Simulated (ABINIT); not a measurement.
**RbH (Fm-3m): G0W0 in ABINIT against the bands in the self-energy**

Wanted: the cheapest bands in the self-energy that holds the gap of RbH (Fm-3m).

Program: ABINIT 10.8.3. Level of theory: LDA and many-body steps on it, plane waves. Results are calculated unless marked as measured.

This is a report of a sequence of runs, with most program output left out.

The database entry behind the starting cell differs from later determinations by our own check (0.1 to 0.3 % short, probably kX units), so it need not match the best structure at ambient conditions.

### Step 1. The starting structure

It takes space group Fm-3m (No. 225, cubic). The conventional cell has a = 6.037 Å, b = 6.037 Å, c = 6.037 Å, α = 90.00°, β = 90.00°, γ = 90.00°. Nearest to Rb lie 6 H at 3.02 Å. Nearest to H lie 6 Rb at 3.02 Å. Farther neighbours are not listed.

The cell and positions come from the Crystallography Open Database and are kept as given unless a step says otherwise.

### Step 2. Screening, 4×4×4 mesh, 129 bands, screening to 176.9 eV

This step: ABINIT 10.8.3; RPA screening on LDA, plane waves, norm-conserving pseudopotentials.

The RPA dielectric matrix is built and inverted for each q.

run.abi reads:

```
acell 3*1.0 Angstrom
rprim 
  0.000000000000 3.018500000000 3.018500000000
  3.018500000000 0.000000000000 3.018500000000
  3.018500000000 3.018500000000 0.000000000000
ntypat 2
znucl 37 1
natom 2
typat 1 2
xred 
  0.000000000000 0.000000000000 0.000000000000
  0.500000000000 0.500000000000 0.500000000000
pp_dirpath "pseudos"
pseudos "Rb.upf, H.upf"
ecut 31
ngkpt 4 4 4
nshiftk 1
shiftk 0 0 0
kptopt 1
chksymbreak 0
istwfk *1
occopt 1
irdwfk 1
optdriver 3
nband 129
ecuteps 6.5
inclvkb 2
awtr 1
symchi 1
indata_prefix "in"
outdata_prefix "out"
tmpdata_prefix "tmp"
```

Run with:

```console
$ OMP_NUM_THREADS=1 mpirun -n 4 abinit run.abi > log
```

Wall time 16 s (4 MPI ranks of Arm Neoverse V2, shared host); peak memory 0.89 GiB; 63 s of CPU time.

Numbers from this step:

| Quantity | Value |
| --- | --- |
| ε∞ with local fields, on this mesh, along the program's q direction | 2.901 |
| the same without local fields | 3.319 |
| plasma frequency | 15.83 eV |
| plane waves in the screening matrix | 283 |

Local fields lower ε∞ by 13 %.

### Step 3. 13 bands

This step: G0W0 on LDA, plane waves, norm-conserving pseudopotentials.

Edit run.abi of step 2 so:

```diff
@@ -23,8 +23,17 @@
 irdwfk 1
-optdriver 3
-nband 129
+optdriver 4
+nband 13
+gwcalctyp 0
+ecutsigx 31
+symsigma 1
+nkptgw 2
+kptgw 
+  0.5000000000 0.0000000000 0.0000000000
+  0.0000000000 0.0000000000 0.0000000000
+bdgw 
+  3 8
+  2 9
 ecuteps 6.5
-inclvkb 2
-awtr 1
-symchi 1
+irdscr 1
+ppmodel 1
 indata_prefix "in"
```

Elapsed: 4.1 s, on 4 MPI ranks; peak memory 0.75 GiB.

This step gave:

```yaml
g0w0_gap_on_the_points_computed: 4.836 eV
starting_gap_on_the_mesh: 2.536 eV
k_of_the_valence_top: 0.5, 0, 0
k_of_the_conduction_bottom: 0.5, 0, 0
z_at_the_valence_top: 0.794
z_at_the_conduction_bottom: 0.847
least_direct_g0w0_gap_on_the_computed_points: 4.836 eV
```

### Step 4. 16 bands

Edit run.abi of step 3 so:

```diff
@@ -24,3 +24,3 @@
 optdriver 4
-nband 13
+nband 16
 gwcalctyp 0
```

Elapsed: 4.1 s, on 4 MPI ranks; peak memory 0.75 GiB.

This step gave:

* G0W0 gap on the points computed: 4.858 eV
* starting gap on the mesh: 2.536 eV
* k of the valence top: 0.5, 0, 0
* k of the conduction bottom: 0.5, 0, 0
* Z at the valence top: 0.79
* Z at the conduction bottom: 0.843
* least direct G0W0 gap on the computed points: 4.858 eV

### Step 5. 36 bands

The self-energy is evaluated for the states that the input lists, and the levels follow from it, in one-shot runs by the linearised quasiparticle equation.

Edit run.abi of step 4 so:

```diff
@@ -24,3 +24,3 @@
 optdriver 4
-nband 16
+nband 36
 gwcalctyp 0
```

It took 6.3 s on 4 MPI ranks; peak memory 0.75 GiB.

Numbers from this step:

- G0W0 gap on the points computed: 4.988 eV
- starting gap on the mesh: 2.536 eV
- k of the valence top: 0.5, 0, 0
- k of the conduction bottom: 0.5, 0, 0
- least direct G0W0 gap on the computed points: 4.988 eV

The gap on the mesh goes from 2.54 eV to 4.99 eV, a correction of +2.45 eV.

### Step 6. 78 bands

Edit run.abi of step 5 so:

```diff
@@ -24,3 +24,3 @@
 optdriver 4
-nband 36
+nband 78
 gwcalctyp 0
```

Run time: 11 s. Hardware: 4 MPI ranks; peak memory 0.84 GiB; 45 s of CPU time.

Numbers from this step:

```yaml
g0w0_gap_on_the_points_computed: 5.079 eV
starting_gap_on_the_mesh: 2.536 eV
k_of_the_valence_top: 0.5, 0, 0
k_of_the_conduction_bottom: 0.5, 0, 0
least_direct_g0w0_gap_on_the_computed_points: 5.079 eV
```

Against the run before, the gap moves by +0.091 eV.

### Step 7. 129 bands

Edit run.abi of step 6 so:

```diff
@@ -24,3 +24,3 @@
 optdriver 4
-nband 78
+nband 129
 gwcalctyp 0
```

Wall time 17 s (4 MPI ranks); peak memory 1 GiB.

Numbers from this step:

```yaml
g0w0_gap_on_the_points_computed: 5.103 eV
starting_gap_on_the_mesh: 2.536 eV
k_of_the_valence_top: 0.5, 0, 0
k_of_the_conduction_bottom: 0.5, 0, 0
least_direct_g0w0_gap_on_the_computed_points: 5.103 eV
```

Against the run before, the gap moves by +0.024 eV.

### Step 8. The runs together

Times are wall times on 4 MPI ranks of Arm Neoverse V2, shared host, good to a factor of about two. A run's time includes the screening step that it read.

```csv
run,mesh,bands,screening cutoff (eV),DFT gap (eV),gap on the mesh (eV),direct (eV),ε∞ used,time
13 bands,4×4×4,13,176.9,2.536,4.836,4.836,2.90,20 s
16 bands,4×4×4,16,176.9,2.536,4.858,4.858,2.90,20 s
36 bands,4×4×4,36,176.9,2.536,4.988,4.988,2.90,22 s
78 bands,4×4×4,78,176.9,2.536,5.079,5.079,2.90,27 s
129 bands,4×4×4,129,176.9,2.536,5.103,5.103,2.90,33 s
```

### Step 9. What came out

```json
{"13 bands": "4.836 eV", "16 bands": "4.858 eV", "36 bands": "4.988 eV", "78 bands": "5.079 eV", "129 bands": "5.103 eV", "known limits": "not at the basis limit; no spin-orbit coupling"}
```

**Reading.** The setting moved: bands in the self-energy. From 13 bands to 129 bands the gap moves by +0.27 eV. The last step still moves it by +0.024 eV. Bands and screening cutoff are coupled, so a series along one setting does not show full convergence. Bands and cutoff are finite, so the gap is not at the basis limit. The miss can reach some tenths of an eV and take either sign; the mesh is an error of its own. In the G0W0 runs levels were corrected at 2 k points alone, so a gap called «on the mesh» is the least over those, and an edge elsewhere would be missed. The many-body steps are scalar-relativistic: spin-orbit coupling is not in them.

[Paths, hosts, dates, memory and timing lines, banners, echoed tables and standing remarks are left out of the program output.]

[Logs are printed without paths, hosts, clocks, repeated set-up lines and the standing remarks that a program may print on its own settings, such as how far it seeks lower states.]

[Runs of the session that timed out or met a known fault of the program may be left out.]

[Hosts, paths, dates, database ids (printed as entryN), source tags and the programs' standing remarks are cut or masked in the printed files.]

[G0W0 gaps are taken among the corrected bands and points alone; a level outside them can change the order at an edge.]

[Where the unnamed code stands beside ABINIT at settings called matched, ABINIT's density can come from a denser mesh and the files from another edition; pairs whose starting gaps differed by over 0.03 eV were left out, so agreement reads better than it is.]
